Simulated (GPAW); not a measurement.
# Se K-edge XANES of Se on a S site in TiS, part 2 of 3

Aim: near-edge spectra at the defect, next to it and farther off in Se on a S site in TiS.

GPAW 26.7.0; X-ray absorption from dipole matrix elements to empty bands, plane-wave PAW LDA.

So far. Step 3 (The field without a hole): The mesh shows no gap, so the system is treated as a metal and the core electron is put at the Fermi level (neutral cell).

## 5. Spectrum with XCH, Se atom 13

The holes are 6.8 Å apart. In GPAW the data set carries the hole's charge, so charge=0 means a charged cell and charge=-1 a neutral one. The excited electron is kept in the cell, where it fills the lowest empty states and screens the hole. After the field has converged, empty bands are computed with the density fixed and the dipole matrix elements are summed.

The absorber has 3 Ti at 2.57 Å and 3 Ti at 2.72 Å (distorted trigonal prismatic; the defect atom itself).

Contents of xas.py:

```python
import numpy as np
from ase import Atoms
from ase.parallel import parprint, paropen
from gpaw import GPAW, PW, FermiDirac, Mixer, MixerDif, setup_paths
from gpaw.test import gen
setup_paths.insert(0, '.')
gen('Se', name='fch1s', xcname='LDA', corehole=(1, 0, 1), write_xml=True)
from gpaw.mpi import world
world.barrier()

atoms = Atoms('Ti12SeS11',
    cell=[[-3.417, 5.91841761, 0],
     [-3.417, -5.91841761, 0],
     [0, 3.94561174, 8.81833333]],
    scaled_positions=[[0.3825261, 0.6174739, 0.8524223],
     [0.4139429, 0.1342358, 0.8545318],
     [0.8657618, 0.1342382, 0.8545318],
     [0.8657642, 0.5860571, 0.8545318],
     [0.6170735, 0.3829265, 0.1487814],
     [0.6629605, 0.9024288, 0.1418962],
     [0.0975706, 0.9024294, 0.1418967],
     [0.0975712, 0.3370395, 0.1418962],
     [0.4994168, 0.5005832, 0.5017407],
     [0.5023528, 0.0028636, 0.503384],
     [0.9971295, 0.0028705, 0.503384],
     [0.9971364, 0.4976472, 0.503384],
     [0.2269083, 0.7730917, 0.3192733],
     [0.2193874, 0.2754695, 0.3315514],
     [0.7245307, 0.2754693, 0.3315531],
     [0.7245305, 0.7806126, 0.3315514],
     [0.7771894, 0.2228106, 0.6684297],
     [0.7732075, 0.7225729, 0.6719378],
     [0.277427, 0.722573, 0.6719394],
     [0.2774271, 0.2267925, 0.6719378],
     [0.0139155, 0.9860845, 0.9582509],
     [0.0046166, 0.5089312, 0.0132457],
     [0.49107, 0.50893, 0.0132451],
     [0.4910688, 0.9953834, 0.0132457]],
    pbc=True)
atoms.calc = calc = GPAW(legacy_gpaw=True, mode=PW(400, force_complex_dtype=True), xc='LDA', setups={12: 'fch1s'},
    kpts={'size': (3, 3, 3), 'gamma': True}, occupations=FermiDirac(0.1),
    charge=-1, mixer=Mixer(0.1, 5, 50), maxiter=150,
    convergence={'density': 0.0001, 'eigenstates': 1e-6}, txt='scf.txt')
energy = atoms.get_potential_energy() + calc.get_reference_energy()
ef = calc.get_fermi_level()
out = dict(energy=energy, fermi=ef, forces=atoms.get_forces().tolist())
parprint(f'all-electron energy {energy:.4f} eV, Fermi level {ef:.4f} eV')
ev = np.array([[calc.get_eigenvalues(k, s) for k in range(len(calc.get_ibz_k_points()))] for s in range(calc.get_number_of_spins())])
out['homo'], out['lumo'], out['counts'] = ev[ev < ef].max(), ev[ev > ef].min(), sorted(set((ev < ef).sum((0, 2)).tolist()))
out['filled'] = (ev[:, 0] < ef).sum(1).tolist()

from ase.units import Ha
from gpaw.xas import dipole_matrix_elements
nb = int(calc.get_number_of_electrons() / 2) + 227
top, nb = nb, nb + 8 + nb // 12
nscf = calc.fixed_density(kpts={'size': (3, 3, 3), 'gamma': True}, nbands=nb,
    convergence={'bands': top, 'eigenstates': 5e-3}, maxiter=60, txt='nscf.txt')
cell = atoms.cell.array
ops = [cell.T @ U.T @ np.linalg.inv(cell.T) for U in nscf.wfs.kd.symmetry.op_scc]
E = np.arange(-6, 28, 0.1)
fwhm = np.interp(E, [4, 25], [2.33, 3.5])
Y, X, zero, highest = 0, 0, 1e9, 1e9
for spin in range(nscf.get_number_of_spins()):
    wfs = nscf.wfs
    mine = wfs.bd.get_slice()  # this rank's bands
    A = dipole_matrix_elements(wfs.setups[12])
    eps = np.zeros((wfs.kd.nibzkpts, nb))
    d = np.zeros((3, A.shape[1], wfs.kd.nibzkpts, nb), complex)
    for kpt in wfs.kpt_u:
        if kpt.s == spin and 12 in kpt.P_ani:
            eps[kpt.k, mine] = kpt.eps_n * Ha
            d[:, :, kpt.k, mine] = (kpt.weight * wfs.nspins / 2) ** 0.5 * np.inner(A, kpt.P_ani[12])
    world.sum(eps)
    world.sum(d)
    T = np.einsum('amkn,bmkn->abkn', d, d.conj()).real
    T = sum(np.einsum('ai,ijkn,bj->abkn', R, T, R) for R in ops) / len(ops)
    empty = eps > ef
    zero, highest = min(zero, eps[empty].min()), min(highest, eps[:, top - 1].min())
    lines = [(eps, T, empty)] if spin == 0 else lines + [(eps, T, empty)]
for eps, T, empty in lines:
    f = np.einsum('aakn->akn', T).reshape(3, -1)
    x = eps.ravel() - zero
    w = np.interp(x, E, fwhm) / 2.35482
    g = np.exp(-0.5 * ((E[:, None] - x) / w) ** 2) / (w * (2 * np.pi) ** 0.5)
    Y = Y + (f * empty.ravel()) @ g.T
    X = X + (f * ~empty.ravel()) @ g.T
out.update(E=E.round(2).tolist(), xas=Y.tolist(), xes=X.tolist(), zero=zero, valid=highest - zero, nk=len(eps), nb=nb)
for i in range(0, len(E), 10):
    parprint(f'{E[i]:7.2f}', *(f'{v:10.3e}' for v in Y[:, i]))
import json
with paropen('out.json', 'w') as f:
    json.dump(out, f)
```

On the command line:

```console
> OMP_NUM_THREADS=1 mpirun -n 4 gpaw python xas.py
```

Numbers of over 12 decimals in the logs are rounded to 6 here.

Output:

```text
Input parameters:
  charge: -1
  convergence: {density: 0.0001,
                eigenstates: 1e-06}
  kpts: {gamma: True,
         size: (3, 3, 3)}
  maxiter: 150
  mixer: {backend: pulay,
          beta: 0.1,
          method: separate,
          nmaxold: 5,
          weight: 50}
  mode: {ecut: 400.0,
         force_complex_dtype: True,
         name: pw}
  occupations: {fixmagmom: False,
                name: fermi-dirac,
                width: 0.1}
  setups: {12: fch1s}

Initialize ...

[... PAW data sets ...]

Reference energy: -450493.803179  # eV

Spin-paired calculation

[... convergence settings ...]
Symmetries present (total): 2
  [... symmetry matrices ...]

27 k-points: 3 x 3 x 3 Monkhorst-Pack grid
10 k-points in the irreducible part of the Brillouin zone
       k-points in crystal coordinates                weights
   0:     0.00000000    0.00000000    0.00000000          1/27
   1:     0.00000000    0.00000000    0.33333333          2/27
   2:     0.33333333   -0.33333333   -0.33333333          2/27
   3:     0.33333333   -0.33333333    0.00000000          2/27
   4:     0.33333333   -0.33333333    0.33333333          2/27
   5:     0.33333333    0.00000000   -0.33333333          4/27
   6:     0.33333333    0.00000000    0.00000000          4/27
   7:     0.33333333    0.00000000    0.33333333          4/27
   8:     0.33333333    0.33333333    0.00000000          2/27
   9:     0.33333333    0.33333333    0.33333333          4/27

Wave functions: Plane wave expansion
  Cutoff energy: 400.000 eV
  Number of coefficients (min, max): 6473, 6491
  Pulay-stress correction: 0.000000 eV/Ang^3 (de/decut=0.000000)
  Using FFTW library
  Wavefunction extrapolation:
    Improved wavefunction reuse through dual PAW basis

Occupation numbers: Fermi-Dirac:
  width: 0.1000  # eV

Eigensolver
   Davidson(niter=2)

Densities:
  Coarse grid: 32*32*45 grid
  Fine grid: 64*64*90 grid
  Total Charge: 0.000000

Density mixing:
  Method: separate
  Backend: pulay
  Linear mixing parameter: 0.1
  old densities: 5
  Width of damping distribution: 1.1
  Damping of long wavelength oscillations: 50

[... Hamiltonian set-up ...]
Number of atoms: 24
Number of atomic orbitals: 204
Number of bands in calculation: 135
Number of valence electrons: 217
Bands to converge: occupied

... initialized

Initializing position-dependent things.

Density initialized from atomic densities
Creating initial wave functions:
  135 bands from LCAO basis set

                   Ti

              Ti     Ti
                TiS
                   Ti
            SSi     S Ti

              S Ti
                 S

           S       S
                Ti
             Se
         Ti       Ti
              S
            Ti
         S       S

Atomic positions and initial magnetic moments

Positions:
   0 Ti    -3.417000    1.972808    7.516944    ( 0.0000,  0.0000,  0.0000)
   1 Ti    -1.873127    5.027074    7.535546    ( 0.0000,  0.0000,  0.0000)
   2 Ti    -3.417000    7.701113    7.535546    ( 0.0000,  0.0000,  0.0000)
   3 Ti    -4.960873    5.027074    7.535546    ( 0.0000,  0.0000,  0.0000)
   4 Ti    -3.417000    1.972813    1.312004    ( 0.0000,  0.0000,  0.0000)
   5 Ti    -5.348935   -0.857406    1.251288    ( 0.0000,  0.0000,  0.0000)
   6 Ti    -3.417000   -4.203621    1.251292    ( 0.0000,  0.0000,  0.0000)
[...]
21 S     -1.754793   -2.932482    0.116805    ( 0.0000,  0.0000,  0.0000)
  22 S     -3.417000   -0.053443    0.116800    ( 0.0000,  0.0000,  0.0000)
  23 S     -5.079207   -2.932482    0.116805    ( 0.0000,  0.0000,  0.0000)

Unit cell:
           periodic     x           y           z      points  spacing
  1. axis:    yes   -3.417000    5.918418    0.000000    32     0.1805
  2. axis:    yes   -3.417000   -5.918418    0.000000    32     0.1805
  3. axis:    yes    0.000000    3.945612    8.818333    45     0.1960

  Lengths:   6.834000   6.834000   9.660790
  Angles:  110.713657  69.286343 120.000000

Effective grid spacing dv^(1/3) = 0.1978

iter:   1  -197.173268
iter:   2  -194.271706   +0.17  -1.22
iter:   3  -191.425271   -0.87  -1.36
iter:   4  -190.737693   -1.46  -1.48
iter:   5  -190.505989   -1.17  -1.57
iter:   6  -190.518432   -1.71  -1.72
iter:   7  -190.386573   -2.04  -1.80
iter:   8  -190.587255   -1.97  -1.79
iter:   9  -190.521742   -2.21  -1.91
iter:  10  -190.466052   -2.36  -2.19
iter:  11  -190.439495c  -2.52  -2.37
iter:  12  -190.439271c  -3.22  -2.63
iter:  13  -190.439168c  -3.52  -2.74
iter:  14  -190.439186c  -3.57  -2.83
iter:  15  -190.439116c  -4.03  -2.95
iter:  16  -190.437394c  -4.10  -3.11
iter:  17  -190.437714c  -4.23  -3.25
iter:  18  -190.438014c  -4.68  -3.45
iter:  19  -190.437968c  -5.10  -3.53
iter:  20  -190.437713c  -4.83  -3.72
iter:  21  -190.437645c  -5.39  -3.98
iter:  22  -190.437690c  -5.87  -4.15c
iter:  23  -190.437756c  -5.69  -4.20c
iter:  24  -190.437690c  -6.02c -4.28c

Converged after 24 iterations.

Dipole moment: (-0.000000, -28.038978, -16.233252) |e|*Ang

Energy contributions relative to reference atoms: (reference = -450493.803179)

Kinetic:       +180.572073
Potential:     -159.378248
External:        +0.000000
XC:            -211.306923
Entropy (-ST):   -0.584289
Local:           -0.032447
SIC:             +0.000000
--------------------------
Free energy:   -190.729834
Extrapolated:  -190.437690

Showing only first 2 kpts
 Kpt  Band  Eigenvalues  Occupancy
  0   106     10.17828    1.98696
  0   107     10.74980    0.66853
  0   108     11.01225    0.07022
  0   109     11.01230    0.07019

  1   106     10.51808    1.67186
  1   107     10.51813    1.67172
  1   108     10.90082    0.19964
[...]
Fermi level: 10.68090

No gap
No difference between direct/indirect transitions

Forces in eV/Ang:
  0 Ti    0.00000    0.00000    0.05685
  1 Ti   -0.05980    0.03452   -0.05856
  2 Ti    0.00000   -0.06904   -0.05854
  3 Ti    0.05980    0.03452   -0.05856
  4 Ti    0.00000    0.00002    0.05316
  5 Ti   -0.44591    0.25744   -0.28840
  6 Ti    0.00000   -0.51488   -0.28840
[...]
21 S     0.00091   -0.00052    0.01774
 22 S     0.00000    0.00103    0.01772
 23 S    -0.00091   -0.00052    0.01774
Scalar-relativistic atomic LDA calculation for Se (Selenium, Z=34)
Core hole in 1s state (1s occupation: 1.0)
600 radial gridpoints.
|------------------------------------------------|
|------------------------------------------------|
[... the atom generator's iteration count ...]

Energy contributions:
-------------------------
Kinetic:    +1992.176532
XC:           -74.936171
Potential:  -3877.301897
-------------------------
Total:      -1960.061536

state      eigenvalue         ekin         rmax
-----------------------------------------------
1s^1.0 :  -473.814066   594.491378        0.029
2s^2.0 :   -62.777713   119.273514        0.162
2p^6.0 :   -56.419235   117.661311        0.128
3s^2.0 :    -8.945456    28.579454        0.490
3p^6.0 :    -6.765340    26.386029        0.482
3d^10.0:    -2.900021    21.587394        0.429
4s^2.0 :    -1.105925     4.504829        1.414
4p^4.0 :    -0.649487     3.202895        1.619
-----------------------------------------------
(units: Bohr and Hartree)

Generating PAW setup
Kinetic energy of the core from tauc = 1992.701229521997
Cutoffs:
rc(s)=1.600
rc(p)=1.900
rc(d)=1.600
rc(vbar)=1.440
rc(comp)=1.600
rc(nct)=1.900

Kinetic energy of the core states: 1970.355293
Charge: 1.0
Core electrons: 27.0
Valence electrons: 6.0
Pseudo-core charge: 0.688517
Shape function alpha=3.906
Pseudo-electron charge 7.123653
state    eigenvalue         norm
--------------------------------
4s(2) :    -1.105925     1.147115
*s    :    -0.105925
4p(4) :    -0.649487     1.035227
*p    :     0.350513
*d    :     0.000000
--------------------------------

Diagonalizing with gridspacing h=0.050

state   all-electron     PAW
-------------------------------
4s:      -1.105925    -1.106630
4p:      -0.649487    -0.650084
*d:                   -0.134651
*f:                   -0.017877
-------------------------------
all-electron energy -450684.2409 eV, Fermi level 10.6809 eV
[...]
25.00  6.440e-08  6.439e-08  7.524e-08
  26.00  7.068e-08  7.067e-08  7.483e-08
  27.00  7.800e-08  7.799e-08  7.145e-08
```

Elapsed: 9.6 min, on 4 MPI ranks of Arm Neoverse N1, shared host; peak memory 0.55 GiB.

The Se K spectrum, Se atom 13, excited-electron core hole (neutral cell) (energy from the lowest empty level; intensity scaled to a mean of 1 over the first 20 eV):

```csv
E (eV),isotropic,ε ∥ x,ε ∥ z
-2.00,0.01,0.01,0.01
-1.25,0.08,0.07,0.08
-0.50,0.26,0.25,0.27
0.25,0.57,0.56,0.59
1.00,0.91,0.92,0.90
1.75,1.14,1.17,1.07
2.50,1.18,1.21,1.11
3.25,1.03,1.03,1.02
4.00,0.84,0.81,0.89
4.75,0.81,0.74,0.93
5.50,0.94,0.86,1.10
6.25,1.11,1.03,1.25
7.00,1.21,1.15,1.33
7.75,1.29,1.26,1.36
8.50,1.41,1.43,1.38
9.25,1.48,1.54,1.36
10.00,1.39,1.45,1.28
10.75,1.17,1.19,1.13
11.50,0.93,0.92,0.95
12.25,0.78,0.77,0.79
13.00,0.74,0.75,0.73
13.75,0.80,0.82,0.77
14.50,0.87,0.87,0.86
15.25,0.89,0.86,0.93
16.00,0.86,0.81,0.95
16.75,0.83,0.78,0.93
17.50,0.82,0.80,0.87
18.25,0.86,0.88,0.84
19.00,0.95,1.00,0.86
19.75,1.06,1.11,0.94
20.50,1.12,1.18,1.02
21.25,1.12,1.16,1.05
22.00,1.04,1.07,1.00
22.75,0.92,0.92,0.91
23.50,0.80,0.79,0.84
24.25,0.74,0.71,0.81
25.00,0.74,0.70,0.82
25.75,0.77,0.75,0.82
26.50,0.81,0.81,0.80
```

Main maxima below 26 eV (height): 2.2 eV (1.19), 9.2 eV (1.48), 15.0 eV (0.89) and 20.8 eV (1.13). A K edge sees empty p states; the first features are Se p mixed into the empty d states of the Ti neighbours, and the broad ones above probably into the cations' higher empty bands.

The energy difference (zero at 12672 eV) isn't read as a photon energy: for so heavy an absorber the terms left out (the hole's spin, the functional's error) amount to tens of eV or more.

## 6. Cell without a hole, the energy reference

The absorbing element, whose data set is made anew, changes for the next run, so it gets a reference energy of its own.

Contents of scf.py:

```python
import numpy as np
from ase import Atoms
from ase.parallel import parprint, paropen
from gpaw import GPAW, PW, FermiDirac, Mixer, MixerDif, setup_paths
from gpaw.test import gen
setup_paths.insert(0, '.')
gen('Ti', name='nch1s', xcname='LDA', corehole=(1, 0, 0), write_xml=True)
from gpaw.mpi import world
world.barrier()

atoms = Atoms('Ti12SeS11',
    cell=[[-3.417, 5.91841761, 0],
     [-3.417, -5.91841761, 0],
     [0, 3.94561174, 8.81833333]],
    scaled_positions=[[0.3825261, 0.6174739, 0.8524223],
     [0.4139429, 0.1342358, 0.8545318],
     [0.8657618, 0.1342382, 0.8545318],
     [0.8657642, 0.5860571, 0.8545318],
     [0.6170735, 0.3829265, 0.1487814],
     [0.6629605, 0.9024288, 0.1418962],
     [0.0975706, 0.9024294, 0.1418967],
     [0.0975712, 0.3370395, 0.1418962],
     [0.4994168, 0.5005832, 0.5017407],
     [0.5023528, 0.0028636, 0.503384],
     [0.9971295, 0.0028705, 0.503384],
     [0.9971364, 0.4976472, 0.503384],
     [0.2269083, 0.7730917, 0.3192733],
     [0.2193874, 0.2754695, 0.3315514],
     [0.7245307, 0.2754693, 0.3315531],
     [0.7245305, 0.7806126, 0.3315514],
     [0.7771894, 0.2228106, 0.6684297],
     [0.7732075, 0.7225729, 0.6719378],
     [0.277427, 0.722573, 0.6719394],
     [0.2774271, 0.2267925, 0.6719378],
     [0.0139155, 0.9860845, 0.9582509],
     [0.0046166, 0.5089312, 0.0132457],
     [0.49107, 0.50893, 0.0132451],
     [0.4910688, 0.9953834, 0.0132457]],
    pbc=True)
atoms.calc = calc = GPAW(legacy_gpaw=True, mode=PW(400, force_complex_dtype=True), xc='LDA', setups={10: 'nch1s'},
    kpts={'size': (3, 3, 3), 'gamma': True}, occupations=FermiDirac(0.1),
    charge=0, mixer=Mixer(0.1, 5, 50), maxiter=150,
    convergence={'density': 0.0001, 'eigenstates': 1e-6}, txt='scf.txt')
energy = atoms.get_potential_energy() + calc.get_reference_energy()
ef = calc.get_fermi_level()
out = dict(energy=energy, fermi=ef, forces=atoms.get_forces().tolist())
parprint(f'all-electron energy {energy:.4f} eV, Fermi level {ef:.4f} eV')
ev = np.array([[calc.get_eigenvalues(k, s) for k in range(len(calc.get_ibz_k_points()))] for s in range(calc.get_number_of_spins())])
out['homo'], out['lumo'], out['counts'] = ev[ev < ef].max(), ev[ev > ef].min(), sorted(set((ev < ef).sum((0, 2)).tolist()))
out['filled'] = (ev[:, 0] < ef).sum(1).tolist()
import json
with paropen('out.json', 'w') as f:
    json.dump(out, f)
```

On the command line:

```console
> OMP_NUM_THREADS=1 mpirun -n 4 gpaw python scf.py
```

Output:

```text
Input parameters:
  convergence: {density: 0.0001,
                eigenstates: 1e-06}
  kpts: {gamma: True,
         size: (3, 3, 3)}
  maxiter: 150
  mixer: {backend: pulay,
          beta: 0.1,
          method: separate,
          nmaxold: 5,
          weight: 50}
  mode: {ecut: 400.0,
         force_complex_dtype: True,
         name: pw}
  occupations: {fixmagmom: False,
                name: fermi-dirac,
[...]
4s(2) :    -0.168799     0.990650
3p(6) :    -1.425558     0.436626
4p(0) :    -0.056429     0.981035
3d(2) :    -0.164024     0.588737
*d    :     0.835976
--------------------------------

Diagonalizing with gridspacing h=0.050

state   all-electron     PAW
-------------------------------
3s:      -2.287902    -2.288205
3p:      -1.425558    -1.426242
3d:      -0.164024    -0.164519
*f:                    0.065395
-------------------------------
all-electron energy -463355.9512 eV, Fermi level 10.5558 eV
[key lines of the parts left out:]
Converged after 23 iterations.
Dipole moment: (-0.000000, -27.605283, -16.245732) |e|*Ang
Free energy:   -181.261332
Fermi level: 10.55577
```

The job ended after 3.5 min (4 MPI ranks; peak memory 0.35 GiB; 14 min of CPU time).

Reference energy: -463355.951 eV with the cores included.

(Continued in part 3 of 3.)

[Banner, clock and machine lines of the logs are left out without a mark of their own.]

[Logs are printed without paths, hosts, clocks, repeated set-up lines and the standing remarks that a program may print on its own settings, such as how far it seeks lower states.]

[Hosts, paths, dates, database ids (printed as entryN), source tags and the programs' standing remarks are cut or masked in the printed files.]

[Lists of maxima count a maximum above −3 eV only where it reaches 4 % of the highest in the window and stands out from its surroundings by 2 % of it (1.5 % where it reaches 55 %); shoulders and weaker maxima are passed over, and of the rest the first, up to two pre-edge ones and the few strongest are named.]
